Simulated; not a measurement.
# Si_i (8-fold void) (0) in a 72-atom cell of SiO2 (P3_221)

Aim: the structure, spin and electronic states of Si_i (8-fold void) in SiO2 (P3_221) with charge 0. The model is a cell of 72 host atoms with 1 Si put in.

Method: plane-wave PAW DFT, PBEsol; relaxation and single points of a defect supercell.

### 1. The starting structure

The cell holds 73 atoms: 25 Si and 48 O. Cell: a = 9.896 Å, b = 9.896 Å, c = 10.882 Å, α = 90.0°, β = 90.0°, γ = 120.0°. It derives from SiO2 (space group P3_221). Nearest the centre at fractional (1.000, 0.174, 0.417): Si73 at 0.00 Å, O53 at 2.28 Å, O4 at 2.28 Å, O59 at 2.28 Å, O7 at 2.28 Å, O15 at 2.39 Å, O45 at 2.39 Å, Si11 at 2.48 Å.

Known beforehand: the electronic dielectric constant, (2.49, 2.49, 2.52), and the static one, (4.62, 4.62, 4.85), from a response run on this crystal (DFPT, PBEsol) at that run's own cell.

The cell's shortest repeat is 9.9 Å.

### 2. Geometry, PBEsol

Each atom starts 0.05 Å or so off its site in a random direction: a symmetric start keeps its symmetry, and would miss off-centre moves and Jahn–Teller distortions. Forces are taken at one point at (¼, ¼, ¼).

Contents of q0.relax/input.yaml:

```yaml
crystal:
  lattice:
    - [9.89597334, 0.0, 0.0]
    - [-4.94798667, 8.57016431, 0.0]
    - [0.0, 0.0, 10.88247842]
  atoms:
    - { symbol: Si, position: [0.0, 0.23518716, 0.16666667] }
    - { symbol: Si, position: [0.26481284, 0.26481284, 0.0] }
    - { symbol: Si, position: [0.23518716, 0.0, 0.33333333] }
    - { symbol: O, position: [0.0728039, 0.36653248, 0.27390324] }
    - { symbol: O, position: [0.29372858, 0.4271961, 0.44056991] }
    - { symbol: O, position: [0.13346752, 0.20627142, 0.10723658] }
    - { symbol: O, position: [0.20627142, 0.13346752, 0.39276342] }
    - { symbol: O, position: [0.4271961, 0.29372858, 0.05943009] }
    - { symbol: O, position: [0.36653248, 0.0728039, 0.22609676] }
    - { symbol: Si, position: [0.0, 0.23518716, 0.66666667] }
    - { symbol: Si, position: [0.26481284, 0.26481284, 0.5] }
    - { symbol: Si, position: [0.23518716, 0.0, 0.83333333] }
    - { symbol: O, position: [0.0728039, 0.36653248, 0.77390324] }
    - { symbol: O, position: [0.29372858, 0.4271961, 0.94056991] }
    - { symbol: O, position: [0.13346752, 0.20627142, 0.60723658] }
    - { symbol: O, position: [0.20627142, 0.13346752, 0.89276342] }
    - { symbol: O, position: [0.4271961, 0.29372858, 0.55943009] }
    - { symbol: O, position: [0.36653248, 0.0728039, 0.72609676] }
    - { symbol: Si, position: [0.0, 0.73518716, 0.16666667] }
    - { symbol: Si, position: [0.26481284, 0.76481284, 0.0] }
    - { symbol: Si, position: [0.23518716, 0.5, 0.33333333] }
    - { symbol: O, position: [0.0728039, 0.86653248, 0.27390324] }
    - { symbol: O, position: [0.29372858, 0.9271961, 0.44056991] }
    - { symbol: O, position: [0.13346752, 0.70627142, 0.10723658] }
    - { symbol: O, position: [0.20627142, 0.63346752, 0.39276342] }
    - { symbol: O, position: [0.4271961, 0.79372858, 0.05943009] }
    - { symbol: O, position: [0.36653248, 0.5728039, 0.22609676] }
    - { symbol: Si, position: [0.0, 0.73518716, 0.66666667] }
    - { symbol: Si, position: [0.26481284, 0.76481284, 0.5] }
    - { symbol: Si, position: [0.23518716, 0.5, 0.83333333] }
    - { symbol: O, position: [0.0728039, 0.86653248, 0.77390324] }
    - { symbol: O, position: [0.29372858, 0.9271961, 0.94056991] }
    - { symbol: O, position: [0.13346752, 0.70627142, 0.60723658] }
    - { symbol: O, position: [0.20627142, 0.63346752, 0.89276342] }
    - { symbol: O, position: [0.4271961, 0.79372858, 0.55943009] }
    - { symbol: O, position: [0.36653248, 0.5728039, 0.72609676] }
    - { symbol: Si, position: [0.5, 0.23518716, 0.16666667] }
    - { symbol: Si, position: [0.76481284, 0.26481284, 0.0] }
    - { symbol: Si, position: [0.73518716, 0.0, 0.33333333] }
    - { symbol: O, position: [0.5728039, 0.36653248, 0.27390324] }
    - { symbol: O, position: [0.79372858, 0.4271961, 0.44056991] }
    - { symbol: O, position: [0.63346752, 0.20627142, 0.10723658] }
    - { symbol: O, position: [0.70627142, 0.13346752, 0.39276342] }
    - { symbol: O, position: [0.9271961, 0.29372858, 0.05943009] }
    - { symbol: O, position: [0.86653248, 0.0728039, 0.22609676] }
    - { symbol: Si, position: [0.5, 0.23518716, 0.66666667] }
    - { symbol: Si, position: [0.76481284, 0.26481284, 0.5] }
    - { symbol: Si, position: [0.73518716, 0.0, 0.83333333] }
    - { symbol: O, position: [0.5728039, 0.36653248, 0.77390324] }
    - { symbol: O, position: [0.79372858, 0.4271961, 0.94056991] }
    - { symbol: O, position: [0.63346752, 0.20627142, 0.60723658] }
    - { symbol: O, position: [0.70627142, 0.13346752, 0.89276342] }
    - { symbol: O, position: [0.9271961, 0.29372858, 0.55943009] }
    - { symbol: O, position: [0.86653248, 0.0728039, 0.72609676] }
    - { symbol: Si, position: [0.5, 0.73518716, 0.16666667] }
    - { symbol: Si, position: [0.76481284, 0.76481284, 0.0] }
    - { symbol: Si, position: [0.73518716, 0.5, 0.33333333] }
    - { symbol: O, position: [0.5728039, 0.86653248, 0.27390324] }
    - { symbol: O, position: [0.79372858, 0.9271961, 0.44056991] }
    - { symbol: O, position: [0.63346752, 0.70627142, 0.10723658] }
    - { symbol: O, position: [0.70627142, 0.63346752, 0.39276342] }
    - { symbol: O, position: [0.9271961, 0.79372858, 0.05943009] }
    - { symbol: O, position: [0.86653248, 0.5728039, 0.22609676] }
    - { symbol: Si, position: [0.5, 0.73518716, 0.66666667] }
    - { symbol: Si, position: [0.76481284, 0.76481284, 0.5] }
    - { symbol: Si, position: [0.73518716, 0.5, 0.83333333] }
    - { symbol: O, position: [0.5728039, 0.86653248, 0.77390324] }
    - { symbol: O, position: [0.79372858, 0.9271961, 0.94056991] }
    - { symbol: O, position: [0.63346752, 0.70627142, 0.60723658] }
    - { symbol: O, position: [0.70627142, 0.63346752, 0.89276342] }
    - { symbol: O, position: [0.9271961, 0.79372858, 0.55943009] }
    - { symbol: O, position: [0.86653248, 0.5728039, 0.72609676] }
    - { symbol: Si, position: [1.0, 0.173757, 0.416667] }
  host:
    repeats: [2, 2, 2]
    atoms:
      - { symbol: Si, position: [0.0, 0.47037431, 0.33333333] }
      - { symbol: Si, position: [0.52962569, 0.52962569, 0.0] }
      # ... 7 more atoms of the perfect host
basis:
  ecutwfc: 420
  xc_grid: 2
hamiltonian:
  xc: pbesol
kpoints:
  mp_grid: { grid: [1, 1, 1], shift: [0.25, 0.25, 0.25] }
scf:
  occupations: { method: fixed }
  max_iter: 100
output:
  forces: true
  charged_corrections:
    epsilon: [2.49, 2.49, 2.52]
    static_epsilon: [4.62, 4.62, 4.85]
    defect_position: [1.0, 0.173757, 0.416667]
relax:
  f_tol: 0.02
  max_steps: 80
  random_displacement: { amplitude: 0.05, seed: 2107 }
checkpoint:
  write: "../q0.relax.run"
  compress: false
  write_wavefunctions: true
  write_every: 100000
```

Run with:

```bash
$ dft run input.yaml --threads 8 --pin off --max-ram 22609MiB --backend cpu --events-out ev --progress --plain --runs-dir out
```

Numbers of over 12 decimals in the logs are rounded to 6 here.

Log:

```text
[... repeated set-up lines and file paths are left out, and long positions are rounded to six places ...]
Engine: dft, aarch64-unknown-linux-gnu
Pseudopotentials: kind: paw
Pseudopotential: Si, paw, valence charge 4, recommended cutoff 420 eV (normal), Si.paw
Pseudopotential: O, paw, valence charge 6, recommended cutoff 420 eV (normal), O.paw
Functional definition: PBEsol
  exchange = pbesol_x
  correlation = pbesol_c
Crystal: 73 atoms, lattice volume = 922.944 Å³
Basis set: ecut = 420 eV, 18049 PW (Γ), exchange–correlation on 144×144×150 points (8 copies of the dense FFT grid, shifted against one another)
Bands: 267, of which v1, the nominal top of the filled ones, is band 194 counted from 1 (193 counted from 0)
Symmetry: 1 space group operations
k-points: 1
Non-local potential: Si, projectors of the file, l = 0: 2, l = 1: 2, l = 2: 2
Non-local potential: O, projectors of the file, l = 0: 2, l = 1: 2, l = 2: 1
PAW form: soft (Blöchl's): semilocal exchange-correlation on the pseudo side does not see the compensation charge
PAW frozen core: Si, regenerated for the run's functional, and the local potential with it (the file was generated under x = pbe(κ = 0.804, μ = 0.219515), c = pbe(β = 0.066725))
PAW frozen core: O, regenerated for the run's functional, and the local potential with it (the file was generated under x = pbe(κ = 0.804, μ = 0.219515), c = pbe(β = 0.066725))
PAW one-centre angular grid: Si, 110 points (default); XC on 64 Gauss nodes
PAW one-centre angular grid: O, 110 points (default); XC on 64 Gauss nodes
Initial density: superposition of atomic densities (neutral atoms: chi_scale 0, normalization atom), corrected by the library's trained network
Initial wavefunctions: pseudopotential atomic-orbital guess
Functional: x = pbesol(κ = 0.804, μ = 0.123457), c = pbesol(β = 0.046)
SCF iter   1: F=—  HF=-42529.329253 eV  |F-HF|=—  |Δ(HF+E_count)|=         —  Δρ=1.65e-2  dr2=3.92e0  ethr=1.77e-3  ⟨swp⟩=5.0  Hψ=968  notcnv=0  defer=71
preconditioner: auto → Resta (q_TF=auto, 2.361 Å⁻¹)  ε∞=3.1  [insulator: Δε(μ)=0.611 eV  Ē_g=16.474 eV  n_scr=212 (ndim 8)  ℏωp=24.1 eV  f_vac=0.111  ε∞_Penn≈3.1]
SCF iter   2: F=—  HF=-42528.273968 eV  |F-HF|=—  |Δ(HF+E_count)|=    1.06e0  Δρ=4.79e-3  dr2=3.34e-1  ethr=1.01e-3  ⟨swp⟩=3.0  Hψ=420  notcnv=0  defer=71
SCF iter   3: F=—  HF=-42528.197868 eV  |F-HF|=—  |Δ(HF+E_count)|=   7.61e-2  Δρ=1.88e-3  dr2=5.30e-2  ethr=8.60e-5  ⟨swp⟩=4.0  Hψ=431  notcnv=0  defer=71
SCF iter   4: F=—  HF=-42528.188324 eV  |F-HF|=—  |Δ(HF+E_count)|=   9.54e-3  Δρ=9.95e-4  dr2=1.33e-2  ethr=1.37e-5  ⟨swp⟩=3.0  Hψ=301  notcnv=0  defer=71
SCF iter   5: F=—  HF=-42528.188546 eV  |F-HF|=—  |Δ(HF+E_count)|=   2.22e-4  Δρ=9.92e-4  dr2=9.62e-3  ethr=3.43e-6  ⟨swp⟩=3.0  Hψ=397  notcnv=0  defer=71
SCF iter   6: F=—  HF=-42528.186356 eV  |F-HF|=—  |Δ(HF+E_count)|=   2.19e-3  Δρ=2.09e-4  dr2=4.35e-4  ethr=2.48e-6  ⟨swp⟩=2.0  Hψ=366  notcnv=0  defer=71
SCF iter   7: F=—  HF=-42528.186596 eV  |F-HF|=—  |Δ(HF+E_count)|=   2.40e-4  Δρ=1.22e-4  dr2=1.28e-4  ethr=1.12e-7  ⟨swp⟩=2.0  Hψ=394  notcnv=0  defer=71
SCF iter   8: F=-42528.186612 eV  HF=-42528.186604 eV  |F-HF|=7.78e-6  |Δ(HF+E_count)|=   8.45e-6  Δρ=2.91e-5  dr2=8.57e-6  ethr=2.58e-9  ⟨swp⟩=4.0  Hψ=989  notcnv=0
SCF 1 converged in 8 iterations: F = -42528.186612 eV  dr2 = 8.57e-6
  greatest PAW one-centre occupation: 0.873 electrons in one spin orbital (limit 2), on the O atom at site 58 (counted from 0), in its partial waves of l = 0
relax step   1: F+E_penalty+E_count = -42528.18661202 eV  Δ(F+E_penalty+E_count) = +0.000e0 eV  max|allowed force component| = 4.935e0 eV/Å  Δτ_max = 0.0000 Å  (8 SCF iters, dr2 threshold 1.00e-5 eV, accepted)
[... the SCF cycles and remarks between the steps are left out from here to the last step ...]
relax step   2: F+E_penalty+E_count = -42530.93446554 eV  Δ(F+E_penalty+E_count) = -2.748e0 eV  max|allowed force component| = 3.485e0 eV/Å  Δτ_max = 0.0840 Å  (6 SCF iters, dr2 threshold 1.00e-4 eV, accepted)
relax step   3: F+E_penalty+E_count = -42533.62943610 eV  Δ(F+E_penalty+E_count) = -2.695e0 eV  max|allowed force component| = 1.267e0 eV/Å  Δτ_max = 0.2000 Å  (6 SCF iters, dr2 threshold 1.00e-4 eV, accepted)
relax step   4: F+E_penalty+E_count = -42534.30182934 eV  Δ(F+E_penalty+E_count) = -6.724e-1 eV  max|allowed force component| = 1.117e0 eV/Å  Δτ_max = 0.2000 Å  (6 SCF iters, dr2 threshold 1.00e-4 eV, accepted)
relax step   5: F+E_penalty+E_count = -42534.46467560 eV  Δ(F+E_penalty+E_count) = -1.628e-1 eV  max|allowed force component| = 4.067e-1 eV/Å  Δτ_max = 0.0731 Å  (5 SCF iters, dr2 threshold 1.00e-4 eV, accepted)
relax step   6: F+E_penalty+E_count = -42534.53355000 eV  Δ(F+E_penalty+E_count) = -6.887e-2 eV  max|allowed force component| = 3.454e-1 eV/Å  Δτ_max = 0.2000 Å  (7 SCF iters, dr2 threshold 2.19e-5 eV, accepted)
relax step   7: F+E_penalty+E_count = -42534.62149795 eV  Δ(F+E_penalty+E_count) = -8.795e-2 eV  max|allowed force component| = 3.589e-1 eV/Å  Δτ_max = 0.1415 Å  (7 SCF iters, dr2 threshold 1.58e-5 eV, accepted)
relax step   8: F+E_penalty+E_count = -42534.65629684 eV  Δ(F+E_penalty+E_count) = -3.480e-2 eV  max|allowed force component| = 2.095e-1 eV/Å  Δτ_max = 0.0655 Å  (5 SCF iters, dr2 threshold 9.29e-5 eV, accepted)
relax step   9: F+E_penalty+E_count = -42534.66619843 eV  Δ(F+E_penalty+E_count) = -9.902e-3 eV  max|allowed force component| = 9.147e-2 eV/Å  Δτ_max = 0.0366 Å  (5 SCF iters, dr2 threshold 1.50e-5 eV, accepted)
relax step  10: F+E_penalty+E_count = -42534.66952565 eV  Δ(F+E_penalty+E_count) = -3.327e-3 eV  max|allowed force component| = 3.389e-2 eV/Å  Δτ_max = 0.0297 Å  (7 SCF iters, dr2 threshold 1.59e-6 eV, accepted)
SCF iter   1: F=—  HF=-42534.673450 eV  |F-HF|=—  |Δ(HF+E_count)|=         —  Δρ=1.19e-3  dr2=7.17e-3  ethr=1.84e-5  ⟨swp⟩=5.0  Hψ=531  notcnv=0  defer=71
SCF iter   2: F=—  HF=-42534.672056 eV  |F-HF|=—  |Δ(HF+E_count)|=   1.39e-3  Δρ=6.41e-4  dr2=2.10e-3  ethr=1.85e-6  ⟨swp⟩=1.0  Hψ=275  notcnv=0  defer=71
SCF iter   3: F=—  HF=-42534.671617 eV  |F-HF|=—  |Δ(HF+E_count)|=   4.39e-4  Δρ=1.39e-4  dr2=1.21e-4  ethr=5.42e-7  ⟨swp⟩=2.0  Hψ=349  notcnv=0  defer=71
SCF iter   4: F=—  HF=-42534.671592 eV  |F-HF|=—  |Δ(HF+E_count)|=   2.50e-5  Δρ=4.27e-5  dr2=9.06e-6  ethr=3.11e-8  ⟨swp⟩=2.0  Hψ=395  notcnv=0  defer=67
SCF iter   5: F=—  HF=-42534.670454 eV  |F-HF|=—  |Δ(HF+E_count)|=   1.14e-3  Δρ=1.37e-5  dr2=1.32e-6  ethr=2.33e-9  ⟨swp⟩=2.0  Hψ=395  notcnv=0  defer=66
SCF iter   6: F=—  HF=-42534.670454 eV  |F-HF|=—  |Δ(HF+E_count)|=   1.12e-7  Δρ=5.52e-6  dr2=2.17e-7  ethr=3.39e-10  ⟨swp⟩=2.0  Hψ=395  notcnv=0  defer=66
SCF iter   7: F=-42534.670454 eV  HF=-42534.670454 eV  |F-HF|=1.11e-8  |Δ(HF+E_count)|=   3.62e-8  Δρ=2.04e-6  dr2=3.23e-8  ethr=2.58e-11  ⟨swp⟩=4.0  Hψ=805  notcnv=0
SCF 11 converged in 7 iterations: F = -42534.670454 eV  dr2 = 3.23e-8
relax step  11: F+E_penalty+E_count = -42534.67045409 eV  Δ(F+E_penalty+E_count) = -9.284e-4 eV  max|allowed force component| = 1.509e-2 eV/Å  Δτ_max = 0.0116 Å  (7 SCF iters, accepted)
NSCF: frozen V_eff on 1 k-points
the band table was solved once a step of the walk had ended and its energy, with any forces and stress, was formed, with the checks that follow a solve (1437 applications of the Hamiltonian). They found nothing against the state; [...]
SCF converged after 7 iterations
Free energy (F): -42534.670454 eV
Harris-Foulkes:  -42534.670454 eV  (|F-HF|=1.11e-8)
Internal energy: -42534.670454 eV  (E = F + TS)
E sigma→0 (E₀):  -42534.670454 eV
Fermi energy:    5.441324 eV
--- Per-component energies (eV) ---
  E_band       = -1620.745101
  E_kinetic    = 9660.133899
  E_local      = -23466.527477  (includes V_loc(G=0)·N_el)
  E_nonlocal   = 2928.599180
  E_hartree    = 8394.471262
  E_xc         = -4893.597095
  E_vxc        = -5697.380249  (∫ρ·V_xc dr)
  E_paw        = -19836.447600  (= ΣΔE_a)
  E_vpaw       = -1834.640082  (= ΣTr[D̂ρ^β])
  E_aug_tail   = 0.123702  (compensation charges beyond the density's cutoff)
  E_ewald      = -15323.909160
  E_core_change = 2.482836  (= ΣΔE_core)
  E_smearing   = -0.000000  (= −TS)
  E_closure    = -0.000000  (closes the sum)
  Σ components = -42534.670454   (vs F -42534.670454, Δ=0.00e0)
--- Forces (eV/Å), atoms counted from 1 ---
  atom   1  Si     0.00138818     0.00404571     0.00823336
  atom   2  Si    -0.00244582     0.00371722    -0.00139320
  [... 1 atom left out ...]
  atom   4  O     -0.01509048     0.00427885    -0.00011278
  atom   5  O      0.00401451     0.01187666     0.00297771
  [... 1 atom left out ...]
  atom   7  O      0.01413853    -0.01170048    -0.00288192
  [... 3 atoms left out ...]
  atom  11  Si     0.00135562     0.01074800     0.00069714
  [... 3 atoms left out ...]
  atom  15  O      0.01120563     0.00396826     0.00173043
  [... 23 atoms left out ...]
  atom  39  Si    -0.01419203    -0.00239277    -0.00438108
  [... 5 atoms left out ...]
  atom  45  O     -0.00935430    -0.00835830     0.00080728
  [... 7 atoms left out ...]
  atom  53  O      0.00143309     0.01479955    -0.00221747
  [... 5 atoms left out ...]
  atom  59  O      0.00055816    -0.01255901    -0.00062036
  [... 13 atoms left out ...]
  atom  73  Si     0.00015063     0.00809967     0.00219219
  max |Σ_I F_I| component: 4.45e-5 eV/Å
--- Band table (eV) ---
  k-point 0: bands = ["-16.9161", "-16.7668", "-16.5074", "-16.3860", [... 259 left out ...] "14.0886", "14.1687", "14.2059", "14.2571"]
--- Relaxed structure (11 steps of the walk, 11 accepted, 0 SCFs on fresh bases) ---
  F+E_penalty+E_count = -42534.67045409 eV   max|allowed force component| = 1.509e-2 eV/Å
  atoms:
    - { symbol: Si, position: [-0.010040, 0.232694, 0.154489] }
    - { symbol: Si, position: [0.260570, 0.262961, -0.002039] }
    [... 1 atom left out ...]
    - { symbol: O, position: [0.076347, 0.349144, 0.282352] }
    - { symbol: O, position: [0.332692, 0.440789, 0.426912] }
    [... 1 atom left out ...]
    - { symbol: O, position: [0.225728, 0.128439, 0.393969] }
    [... 3 atoms left out ...]
    - { symbol: Si, position: [0.252224, 0.265141, 0.496274] }
    [... 3 atoms left out ...]
    - { symbol: O, position: [0.164302, 0.236643, 0.637104] }
    [... 23 atoms left out ...]
    - { symbol: Si, position: [0.749250, 0.013376, 0.336897] }
    [... 5 atoms left out ...]
    - { symbol: O, position: [0.836986, 0.073175, 0.196225] }
    [... 7 atoms left out ...]
    - { symbol: O, position: [0.925138, 0.273618, 0.550835] }
    [... 5 atoms left out ...]
    - { symbol: O, position: [0.775415, 0.903008, 0.438991] }
    [... 13 atoms left out ...]
    - { symbol: Si, position: [1.000856, 0.200418, 0.416597] }
```

Wall time 67 s (8 threads of Arm Neoverse V2, shared host); peak memory 1.6 GiB.

The steps of the relaxation:

```tsv
step	energy less that of the first step (eV)	largest force component (eV/Å)
1	0.0000	4.9347
2	-2.7479	3.4850
3	-5.4428	1.2670
4	-6.1152	1.1167
5	-6.2781	0.4067
6	-6.3469	0.3454
7	-6.4349	0.3589
8	-6.4697	0.2095
9	-6.4796	0.0915
10	-6.4829	0.0339
11	-6.4838	0.0151
```

The atoms that moved most (Å, from the sites as typed, ahead of the random displacement, the mean shift of all atoms taken out):

```tsv
atom	dx	dy	dz	length
O15	0.150	0.258	0.326	0.442
O45	-0.299	0.001	-0.324	0.440
O5	0.314	0.114	-0.147	0.365
O43	-0.250	-0.214	0.149	0.361
Si73	-0.128	0.226	0.001	0.260
O44	-0.037	0.236	-0.019	0.240
O13	-0.186	0.144	0.024	0.236
O59	-0.066	-0.210	-0.016	0.221
```

The largest force component ends at 0.0151 eV/Å, within the tolerance of 0.02 eV/Å. The energy fell by 6.48 eV, counted from the randomly displaced start.

Neighbours of Si73 at the end:

```tsv
atom	distance (Å)
O4	1.939
O53	1.940
Si11	2.399
Si39	2.402
O7	2.666
O59	2.671
O15	2.815
O45	2.815
```

[end of part 1 of 2]

[Logs are printed without paths, hosts, clocks, repeated set-up lines and the standing remarks that a program may print on its own settings, such as how far it seeks lower states.]

[Hosts, paths, dates, database ids (printed as entryN), source tags and the programs' standing remarks are cut or masked in the printed files.]

[A defect's name tells the site on which it was built; relaxed atoms can leave that site.]

[For some hosts the program warned that the k-mesh of the response run may be too coarse for force constants and the static dielectric constant; such warnings are not shown here.]
